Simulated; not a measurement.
# CsO: band edges against volume, part 2 of 4

Wanted: the band edges of CsO over a range of volumes.

DFT LDA, scalar-relativistic, plane waves, PAW.

So far: The starting structure; The cell as tabulated; Another volume, V/V0 1.06.

## 4. Bands over the whole zone, V/V0 1.06

Transport needs the bands over the whole zone. They are solved at fixed density on 12×12×12 points, with empty bands.

Input file input.yaml:

```yaml
crystal:
  lattice:
    - [-2.1759107353, 3.3205643367, 3.8309209446]
    - [2.1759107353, -3.3205643367, 3.8309209446]
    - [2.1759107353, 3.3205643367, -3.8309209446]
  atoms:
    - { symbol: Cs, position: [0.735528824, 0.735528824, 0.0] }
    - { symbol: Cs, position: [0.264471176, 0.264471176, 0.0] }
    - { symbol: O, position: [0.6106105341, 0.0, 0.6106105341] }
    - { symbol: O, position: [0.3893894659, 0.0, 0.3893894659] }
kpoints:
  mp_grid: { grid: [8, 8, 8] }
  band_path:
    path:
      - [[0.0, 0.0, 0.0], [0.5, 0.5, -0.5], [0.33065212, 0.66934788, -0.33065212]]
      - [[-0.33065212, 0.33065212, 0.33065212], [0.0, 0.0, 0.0], [0.43782674, -0.43782674, 0.43782674]]
      - [[0.56217326, 0.43782674, -0.43782674], [0.5, 0.5, -0.5]]
      - [[0.0, 0.0, 0.0], [0.0, 0.5, 0.0], [0.25, 0.25, 0.25], [0.5, 0.0, 0.0], [0.0, 0.0, 0.0], [0.0, 0.0, 0.5], [0.25, 0.25, 0.25]]
    npoints: 8
hamiltonian:
  xc: lda
scf:
  occupations: { method: gaussian, width: 0.01 }
  n_extra_bands: 10
output:
  eigenvalues: true
  boltztrap: { nscf_kmesh: [12, 12, 12] }
checkpoint:
  read: start.run
  write: ck
  compress: false
  write_wavefunctions: false
  write_every: 100000
```

Launch:

```bash
dft run input.yaml --threads 4 --pin off --max-ram 8192MiB --backend cpu --events-out ev --progress --plain --runs-dir out
```

Numbers of over 12 decimals in the logs are rounded to 6 here.

The log of the run:

```text
[...]
Crystal: 4 atoms, lattice volume = 110.717 Å³
Basis set: ecut = 420 eV, 2193 PW (Γ)
Bands: 25, of which v1, the nominal top of the filled ones, is band 15 counted from 1 (14 counted from 0)
Symmetry: 8 space group operations
[...]
k-points: 95 of 512
[...]
SCF iter   3: F=-12119.584196 eV  HF=-12119.584196 eV  |F-HF|=1.09e-11  |Δ(HF+E_count)|=  1.64e-11  Δρ=1.76e-7  dr2=1.77e-11  ethr=1.00e-12  ⟨swp⟩=1.0  Hψ=5132  notcnv=0
SCF 1 converged in 3 iterations: F = -12119.584196 eV  dr2 = 1.77e-11
[...]
NSCF: frozen V_eff on 92 k-points
[...]
SCF converged after 3 iterations
Free energy (F): -12119.584196 eV
[...]
Internal energy: -12119.584196 eV  (E = F + TS)
E sigma→0 (E₀):  -12119.584196 eV
Fermi energy:    6.716776 eV
[...]
--- Band table (eV; the first three rows and the last of 95) ---
  k-point 0: bands = [... 11 lower, 1.9409, 1.9944, 5.3561, 6.0129, 7.4320, 8.1145, 8.7332, 10.0265, ... 6 higher]
  k-point 1: bands = [... 11 lower, 2.0039, 2.0495, 5.3591, 5.9347, 7.6227, 8.4452, 8.9678, 10.2163, ... 6 higher]
  k-point 2: bands = [... 11 lower, 2.0785, 2.2546, 5.3633, 5.7104, 7.9864, 9.0276, 9.5615, 10.0608, ... 6 higher]
  k-point 94: bands = [... 11 lower, 1.7673, 2.2260, 5.4965, 5.5963, 7.8795, 9.2516, 9.4835, 9.8539, ... 6 higher]
```

The job ended after 9.9 s (4 threads of Arm Neoverse V2, shared host; peak memory 0.6 GiB).

Electronic bands along the path, in eV, zero at the Fermi level of the run; v1 is the highest filled band, c1 the lowest empty one:

| point | v4 | v3 | v2 | v1 | c1 | c2 | c3 | c4 |
| --- | --- | --- | --- | --- | --- | --- | --- | --- |
| Γ | -4.78 | -4.72 | -1.36 | -0.70 | 0.71 | 1.40 | 2.02 | 3.31 |
| halfway | -4.89 | -4.58 | -1.24 | -1.00 | 1.44 | 2.04 | 2.33 | 4.11 |
| X | -4.95 | -4.49 | -1.22 | -1.12 | 1.16 | 2.54 | 2.77 | 3.14 |
| halfway | -4.72 | -4.49 | -1.27 | -1.17 | 1.47 | 2.76 | 2.92 | 3.14 |
| F2 | -4.40 | -4.40 | -1.30 | -1.26 | 1.63 | 3.09 | 3.17 | 3.45 |
| jump to Σ0 | -4.40 | -4.40 | -1.30 | -1.26 | 1.63 | 3.09 | 3.17 | 3.45 |
| halfway | -4.56 | -4.36 | -1.37 | -0.99 | 1.58 | 2.28 | 2.73 | 3.66 |
| Γ | -4.78 | -4.72 | -1.36 | -0.70 | 0.71 | 1.40 | 2.02 | 3.31 |
| halfway | -4.75 | -4.63 | -1.23 | -0.98 | 0.89 | 2.39 | 2.94 | 3.78 |
| Y0 | -4.92 | -4.50 | -1.22 | -1.12 | 1.19 | 2.50 | 2.67 | 3.40 |
| jump to U0 | -4.92 | -4.50 | -1.22 | -1.12 | 1.19 | 2.50 | 2.67 | 3.40 |
| halfway | -4.94 | -4.49 | -1.22 | -1.12 | 1.17 | 2.57 | 2.67 | 3.23 |
| X | -4.95 | -4.49 | -1.22 | -1.12 | 1.16 | 2.54 | 2.77 | 3.14 |
| jump to Γ | -4.78 | -4.72 | -1.36 | -0.70 | 0.71 | 1.40 | 2.02 | 3.31 |
| halfway | -4.59 | -4.49 | -1.36 | -0.94 | 1.44 | 2.15 | 2.81 | 3.79 |
| R | -4.33 | -4.28 | -1.43 | -1.09 | 1.71 | 2.93 | 3.99 | 4.02 |
| halfway | -4.35 | -4.29 | -1.44 | -1.21 | 1.90 | 2.61 | 3.23 | 3.42 |
| W | -4.36 | -4.29 | -1.46 | -1.31 | 2.24 | 2.28 | 2.58 | 3.33 |
| halfway | -4.52 | -4.47 | -1.28 | -1.25 | 1.69 | 2.88 | 2.98 | 3.65 |
| S | -4.81 | -4.58 | -1.21 | -1.06 | 1.49 | 2.85 | 3.32 | 3.55 |
| halfway | -4.80 | -4.65 | -1.28 | -0.89 | 1.00 | 2.12 | 2.62 | 3.38 |
| Γ | -4.78 | -4.72 | -1.36 | -0.70 | 0.71 | 1.40 | 2.02 | 3.31 |
| halfway | -4.64 | -4.46 | -1.35 | -1.01 | 1.27 | 2.31 | 2.85 | 3.34 |
| T | -4.42 | -4.29 | -1.44 | -1.36 | 1.72 | 1.99 | 2.54 | 3.41 |
| halfway | -4.36 | -4.32 | -1.45 | -1.33 | 1.90 | 2.12 | 2.78 | 3.18 |
| W | -4.36 | -4.29 | -1.46 | -1.31 | 2.24 | 2.28 | 2.58 | 3.33 |

On this path the gap is indirect, 1.40 eV, with the valence top at Γ and the conduction bottom between Γ and Y0. The least direct gap is 1.42 eV.

## 5. Curvature at the band edges, V/V0 1.06

The curvature is taken from levels at small steps around each extremum, in 13 directions and at two step lengths.

input.yaml, the sections that differ from step 4:

```yaml
kpoints:
  mp_grid: { grid: [8, 8, 8] }
output:
  eigenvalues: true
  eigenstates:
    kpoints:
      - [0.085453424, -0.085453424, 0.085453424]
      - [0.082682968, -0.082682968, 0.08822388]
      - [0.089681298, -0.089681298, 0.089681298]
      - [0.090331104, -0.080575744, 0.080575744]
      - [0.086483974, -0.086483974, 0.09040199]
      - [0.080504858, -0.080504858, 0.084422874]
      - [0.086943457, -0.080045375, 0.083963391]
      - [0.080045375, -0.086943457, 0.090861473]
      [... 204 more points cut here ...]
# crystal, hamiltonian, scf, checkpoint: as in step 4
```

The log of the run:

```text
[...]
Crystal: 4 atoms, lattice volume = 110.717 Å³
Basis set: ecut = 420 eV, 2193 PW (Γ)
Bands: 25, of which v1, the nominal top of the filled ones, is band 15 counted from 1 (14 counted from 0)
Symmetry: 8 space group operations
[...]
k-points: 95 of 512
[...]
SCF iter   3: F=-12119.584196 eV  HF=-12119.584196 eV  |F-HF|=1.09e-11  |Δ(HF+E_count)|=  1.64e-11  Δρ=1.76e-7  dr2=1.77e-11  ethr=1.00e-12  ⟨swp⟩=1.0  Hψ=5132  notcnv=0
SCF 1 converged in 3 iterations: F = -12119.584196 eV  dr2 = 1.77e-11
[...]
SCF converged after 3 iterations
Free energy (F): -12119.584196 eV
[...]
Internal energy: -12119.584196 eV  (E = F + TS)
E sigma→0 (E₀):  -12119.584196 eV
Fermi energy:    6.716776 eV
[...]
--- Band table (eV; the first three rows and the last of 95) ---
  k-point 0: bands = [... 11 lower, 1.9409, 1.9944, 5.3561, 6.0129, 7.4320, 8.1145, 8.7332, 10.0265, ... 6 higher]
  k-point 1: bands = [... 11 lower, 2.0039, 2.0495, 5.3591, 5.9347, 7.6227, 8.4452, 8.9678, 10.2163, ... 6 higher]
  k-point 2: bands = [... 11 lower, 2.0785, 2.2546, 5.3633, 5.7104, 7.9864, 9.0276, 9.5615, 10.0608, ... 6 higher]
  k-point 94: bands = [... 11 lower, 1.7673, 2.2260, 5.4965, 5.5963, 7.8795, 9.2516, 9.4835, 9.8539, ... 6 higher]
```

Wall time 7.7 s (4 threads); peak memory 0.54 GiB.

Numbers from this step:

- gap: 1.391 eV
- least direct gap at the extrema: 1.419 eV

Principal masses from central differences at 0.008 and 0.03 1/Å; none where several bands meet, where no mass tensor could be fitted or where the gap at the point is too small for a parabola. Band extrema:

| band | point | k1 | k2 | k3 | valleys in the zone | degeneracy | E - E_VBM (eV) | direct gap there (eV) | m1 (m_e) | m2 (m_e) | m3 (m_e) | DOS mass of one valley (m_e) | conductivity mass (m_e) | non-parabolicity (1/eV) |
| --- | --- | --- | --- | --- | --- | --- | --- | --- | --- | --- | --- | --- | --- | --- |
| conduction | Γ-Y_0 0.20 | 0.0855 | -0.0855 | 0.0855 | 2 | 1 | 1.391 | 1.444 | 0.484 | 0.555 | 1.39 | 0.72 | 0.654 | - |
| conduction | X | -0.5 | -0.5 | -0.5 | 1 | 1 | 1.867 | 2.283 | 0.567 | 0.764 | 2.01 | 0.955 | 0.84 | - |
| valence | Γ | 0 | 0 | 0 | 1 | 1 | 0 | 1.419 | 1.49 | 2.02 | 2.86 | 2.05 | 1.98 | - |
| valence | X | -0.5 | -0.5 | -0.5 | 1 | 1 | -0.4166 | 2.283 | 4.05 | 4.38 | 11.1 | 5.82 | 5.31 | - |

Cartesian directions of the cell. Directional masses, by row:

```
      band       point  branch from the edge  offset from the edge (eV)  m along 100 (m_e)  m along 010 (m_e)  m along 001 (m_e)  m along 110 (m_e)  m along 101 (m_e)  m along 011 (m_e)  m along 111 (m_e)
conduction  Γ-Y_0 0.20                     1                          0              0.555               1.39              0.484              0.793              0.517              0.719              0.655
conduction           X                     1                          0              0.566               2.02              0.763              0.885              0.652               1.11               0.84
   valence           Γ                     1                          0               2.99               2.04               1.52               2.35                1.9               1.71               1.98
   valence           X                     1                          0               4.38               11.1               4.04               6.28               4.21               5.94               5.31
   valence           X                     2                     0.0998               3.92                  -                  -               9.66                  -                  -                  -
```

The band alignment (eV, zero at the valence-band maximum):

```csv
,energy (eV)
conduction Γ-Y_0 0.20,1.39
conduction X,1.87
valence Γ,0.00
valence X,-0.42
valence X,-0.52
```

At V/V0 = 1.06 the gap is 1.39 eV, from Γ to Γ–Y0 at 0.20.

## 6. Another volume, V/V0 1.03

The next volume of the series.

The cell differs from the one that the last finished run ended in (a 5.517 → 5.451 Å, b 5.517 → 5.451 Å, c 5.517 → 5.451 Å, α 133.5 → 132.8°, β 106.0 → 106.9°, γ 92.0 → 91.7°).

Input file input.yaml:

```yaml
crystal:
  lattice:
    - [-2.1823974312, 3.2468337535, 3.7957152916]
    - [2.1823974312, -3.2468337535, 3.7957152916]
    - [2.1823974312, 3.2468337535, -3.7957152916]
  atoms:
    - { symbol: Cs, position: [0.7408617695, 0.7408617695, 0.0] }
    - { symbol: Cs, position: [0.2591382305, 0.2591382305, 0.0] }
    - { symbol: O, position: [0.6140747866, 0.0, 0.6140747866] }
    - { symbol: O, position: [0.3859252134, 0.0, 0.3859252134] }
kpoints:
  mp_grid: { grid: [8, 8, 8] }
hamiltonian:
  xc: lda
scf:
  occupations: { method: gaussian, width: 0.02 }
output:
  forces: true
  stress: true
  eigenvalues: true
  write_density: true
  write_potential: true
  elf: true
  volumetric_format: npy
relax:
  adjacent_minimum: "off"
  f_tol: 0.001
  max_steps: 60
  cell: { stress_tol: 0.02, fix: [volume] }
```

The log of the run:

```text
[...]
Crystal: 4 atoms, lattice volume = 107.584 Å³
Basis set: ecut = 420 eV, 2077 PW (Γ)
Bands: 19, of which v1, the nominal top of the filled ones, is band 15 counted from 1 (14 counted from 0)
Symmetry: 8 space group operations
[...]
k-points: 95 of 512
[...]
--- Relaxed structure (7 steps of the walk, 6 accepted, 2 SCFs on fresh bases) ---
[...]
cell:  # Å, volume = 107.5840 Å³
    - [-2.172045, 3.269436, 3.787441]
    - [2.172045, -3.269436, 3.787441]
    - [2.172045, 3.269436, -3.787441]
  atoms:
    - { symbol: Cs, position: [0.738560, 0.738560, 0] }
    - { symbol: Cs, position: [0.261440, 0.261440, 0] }
    - { symbol: O, position: [0.612277, 0, 0.612277] }
    - { symbol: O, position: [0.387723, 0, 0.387723] }
[key lines of the parts left out:]
SCF converged after 5 iterations
Free energy (F): -12119.641114 eV
Fermi energy:    6.995237 eV
P = ⅓ Tr σ = -2.7752 GPa (-27.752 kbar)
```

It took 28 s on 4 threads; peak memory 0.51 GiB; 1.8 min of CPU time.

The steps of the relaxation:

| step | energy less that of the first step (eV) | largest force component (eV/Å) | pressure (GPa) | volume (Å³) |
| --- | --- | --- | --- | --- |
| 1 | 0.0000 | 0.2719 | -3.18 | 107.58 |
| 2 | 0.0000 | 0.1695 | -2.66 | 107.58 |
| 3 | -0.0043 | 0.0453 | -2.82 | 107.58 |
| 4 | -0.0046 | 0.0084 | -2.76 | 107.58 |
| 5 | -0.0047 | 0.0016 | -2.75 | 107.58 |
| 6 | -0.0047 | 0.0008 | -2.75 | 107.58 |
| 7* | -0.0038 | 0.0007 | -2.76 | 107.58 |
| 8 | -0.0037 | 0.0002 | -2.78 | 107.58 |
| 9* | -0.0040 | 0.0005 | -2.78 | 107.58 |

Relaxation steps marked * repeat the geometry before them on a plane-wave basis chosen anew for their cell, so energy and pressure can jump there. Relaxation step 2 was tried and not accepted.

Forces are held to the 8 operations that the run works with; a distortion that breaks them can't arise in this run.

```
conventional cell, symmetrised  before  after  change
                         a (Å)   4.365  4.344  -0.5 %
                         b (Å)   6.494  6.539  +0.7 %
                         c (Å)   7.591  7.575  -0.2 %
              volume (Å³/atom)   26.90  26.90  +0.0 %
```

The atoms that moved most (Å, as changes of fractional coordinates times the final cell):

```
atom     dx      dy      dz  length
 Cs1  0.000   0.000  -0.017   0.017
 Cs2  0.000   0.000   0.017   0.017
  O4  0.000   0.012   0.000   0.012
  O3  0.000  -0.012   0.000   0.012
```

Final coordinates:

```xyz
4
Lattice="-2.1720 3.2694 3.7874 2.1720 -3.2694 3.7874 2.1720 3.2694 -3.7874" Properties=species:S:1:pos:R:3 pbc="T T T"
Cs    0.0000    0.0000    5.5945
Cs    0.0000    0.0000    1.9804
O     0.0000    4.0036    0.0000
O     0.0000    2.5353    0.0000
```

The relaxation ends with a largest force component of 4.7e-4 eV/Å.

## 7. Bands over the whole zone, V/V0 1.03

Input file input.yaml:

```yaml
crystal:
  lattice:
    - [-2.1720447757, 3.2694362982, 3.7874409429]
    - [2.1720447757, -3.2694362982, 3.7874409429]
    - [2.1720447757, 3.2694362982, -3.7874409429]
  atoms:
    - { symbol: Cs, position: [0.7385601779, 0.7385601779, 0.0] }
    - { symbol: Cs, position: [0.2614398221, 0.2614398221, 0.0] }
    - { symbol: O, position: [0.6122768551, 0.0, 0.6122768551] }
    - { symbol: O, position: [0.3877231449, 0.0, 0.3877231449] }
kpoints:
  mp_grid: { grid: [8, 8, 8] }
  band_path:
    path:
      - [[0.0, 0.0, 0.0], [0.5, 0.5, -0.5], [0.33222158, 0.66777842, -0.33222158]]
      - [[-0.33222158, 0.33222158, 0.33222158], [0.0, 0.0, 0.0], [0.43629192, -0.43629192, 0.43629192]]
      - [[0.56370808, 0.43629192, -0.43629192], [0.5, 0.5, -0.5]]
      - [[0.0, 0.0, 0.0], [0.0, 0.5, 0.0], [0.25, 0.25, 0.25], [0.5, 0.0, 0.0], [0.0, 0.0, 0.0], [0.0, 0.0, 0.5], [0.25, 0.25, 0.25]]
    npoints: 8
hamiltonian:
  xc: lda
scf:
  occupations: { method: gaussian, width: 0.01 }
  n_extra_bands: 10
output:
  eigenvalues: true
  boltztrap: { nscf_kmesh: [12, 12, 12] }
checkpoint:
  read: start.run
  write: ck
  compress: false
  write_wavefunctions: false
  write_every: 100000
```

The log of the run:

```text
[...]
Crystal: 4 atoms, lattice volume = 107.584 Å³
Basis set: ecut = 420 eV, 2073 PW (Γ)
Bands: 25, of which v1, the nominal top of the filled ones, is band 15 counted from 1 (14 counted from 0)
Symmetry: 8 space group operations
[...]
k-points: 95 of 512
[...]
--- Band table (eV; the first three rows and the last of 95) ---
  k-point 0: bands = [... 11 lower, 2.1675, 2.1946, 5.5579, 6.2682, 7.7530, 8.3622, 8.9757, 10.2985, ... 6 higher]
  k-point 1: bands = [... 11 lower, 2.2074, 2.2779, 5.5637, 6.1857, 7.9364, 8.7236, 9.2123, 10.4976, ... 6 higher]
  k-point 2: bands = [... 11 lower, 2.2878, 2.4847, 5.5751, 5.9508, 8.3010, 9.3021, 9.8422, 10.3590, ... 6 higher]
  k-point 94: bands = [... 11 lower, 1.9834, 2.4632, 5.7010, 5.8190, 8.1134, 9.6159, 9.8232, 10.1226, ... 6 higher]
[key lines of the parts left out:]
SCF converged after 3 iterations
Free energy (F): -12119.641114 eV
Fermi energy:    6.995308 eV
```

Wall time 9.8 s (4 threads); peak memory 0.59 GiB.

The electronic bands at the labelled points (eV, zero at the Fermi level of the run; v1 is the highest filled band, c1 the lowest empty one):

```csv
point,v4,v3,v2,v1,c1,c2,c3,c4
Γ,-4.83,-4.80,-1.44,-0.73,0.76,1.37,1.98,3.30
halfway,-4.95,-4.63,-1.31,-1.06,1.48,2.03,2.33,4.13
X,-5.01,-4.53,-1.29,-1.18,1.12,2.62,2.83,3.13
halfway,-4.79,-4.53,-1.33,-1.22,1.44,2.85,2.97,3.13
F2,-4.46,-4.45,-1.36,-1.32,1.63,3.08,3.23,3.56
jump to Σ0,-4.46,-4.45,-1.36,-1.32,1.63,3.08,3.23,3.56
halfway,-4.62,-4.40,-1.44,-1.02,1.63,2.26,2.74,3.70
Γ,-4.83,-4.80,-1.44,-0.73,0.76,1.37,1.98,3.30
halfway,-4.79,-4.70,-1.29,-1.04,0.93,2.33,3.06,3.79
Y0,-4.98,-4.54,-1.29,-1.18,1.15,2.52,2.77,3.43
jump to U0,-4.98,-4.54,-1.29,-1.18,1.15,2.52,2.77,3.43
halfway,-5.00,-4.54,-1.29,-1.18,1.13,2.66,2.71,3.24
X,-5.01,-4.53,-1.29,-1.18,1.12,2.62,2.83,3.13
jump to Γ,-4.83,-4.80,-1.44,-0.73,0.76,1.37,1.98,3.30
halfway,-4.65,-4.54,-1.43,-0.97,1.49,2.12,2.81,3.84
R,-4.39,-4.32,-1.49,-1.12,1.73,2.91,4.04,4.09
halfway,-4.41,-4.33,-1.50,-1.25,1.92,2.67,3.26,3.40
W,-4.43,-4.34,-1.53,-1.37,2.28,2.29,2.61,3.34
halfway,-4.58,-4.52,-1.34,-1.32,1.72,2.93,3.01,3.65
S,-4.86,-4.63,-1.27,-1.12,1.53,2.85,3.28,3.72
halfway,-4.85,-4.72,-1.35,-0.93,1.04,2.16,2.61,3.37
Γ,-4.83,-4.80,-1.44,-0.73,0.76,1.37,1.98,3.30
halfway,-4.71,-4.51,-1.42,-1.04,1.31,2.31,2.85,3.36
T,-4.48,-4.34,-1.51,-1.42,1.75,1.99,2.54,3.47
halfway,-4.41,-4.38,-1.52,-1.39,1.94,2.12,2.81,3.21
W,-4.43,-4.34,-1.53,-1.37,2.28,2.29,2.61,3.34
```

The path shows an indirect gap of 1.44 eV (valence top at Γ, conduction bottom between Γ and Y0). The least direct gap is 1.48 eV.

## 8. Curvature at the band edges, V/V0 1.03

input.yaml, the sections that differ from step 7:

```yaml
kpoints:
  mp_grid: { grid: [8, 8, 8] }
output:
  eigenvalues: true
  eigenstates:
    kpoints:
      - [0.091448811, -0.091448811, 0.091448811]
      - [0.088683277, -0.088683277, 0.094214344]
      - [0.095611586, -0.095611586, 0.095611586]
      - [0.09627113, -0.086626491, 0.086626491]
      - [0.09243681, -0.09243681, 0.096347865]
      - [0.086549756, -0.086549756, 0.090460811]
      - [0.092903178, -0.086083388, 0.089994443]
      - [0.086083388, -0.092903178, 0.096814233]
      [... 204 more points cut here ...]
# crystal, hamiltonian, scf, checkpoint: as in step 7
```

The log of the run:

```text
[...]
Crystal: 4 atoms, lattice volume = 107.584 Å³
Basis set: ecut = 420 eV, 2073 PW (Γ)
Bands: 25, of which v1, the nominal top of the filled ones, is band 15 counted from 1 (14 counted from 0)
Symmetry: 8 space group operations
[...]
k-points: 95 of 512
[...]
--- Band table (eV; the first three rows and the last of 95) ---
  k-point 0: bands = [... 11 lower, 2.1675, 2.1946, 5.5579, 6.2682, 7.7530, 8.3622, 8.9757, 10.2985, ... 6 higher]
  k-point 1: bands = [... 11 lower, 2.2074, 2.2779, 5.5637, 6.1857, 7.9364, 8.7236, 9.2123, 10.4976, ... 6 higher]
  k-point 2: bands = [... 11 lower, 2.2878, 2.4847, 5.5751, 5.9508, 8.3010, 9.3021, 9.8422, 10.3590, ... 6 higher]
  k-point 94: bands = [... 11 lower, 1.9834, 2.4632, 5.7010, 5.8190, 8.1134, 9.6159, 9.8232, 10.1226, ... 6 higher]
[key lines of the parts left out:]
SCF converged after 3 iterations
Free energy (F): -12119.641114 eV
Fermi energy:    6.995308 eV
```

It took 7.3 s on 4 threads; peak memory 0.53 GiB.

At V/V0 = 1.03 the gap is 1.44 eV, from Γ to Γ–Y0 at 0.21, against 1.39 eV (Γ to Γ–Y0 at 0.20) at 1.06.

(Continued in part 3 of 4.)

[Launcher and loader lines and one remark on files are left out of these logs.]

[Logs are printed without paths, hosts, clocks, repeated set-up lines and the standing remarks that a program may print on its own settings, such as how far it seeks lower states.]

[Hosts, paths, dates, database ids (printed as entryN), source tags and the programs' standing remarks are cut or masked in the printed files.]
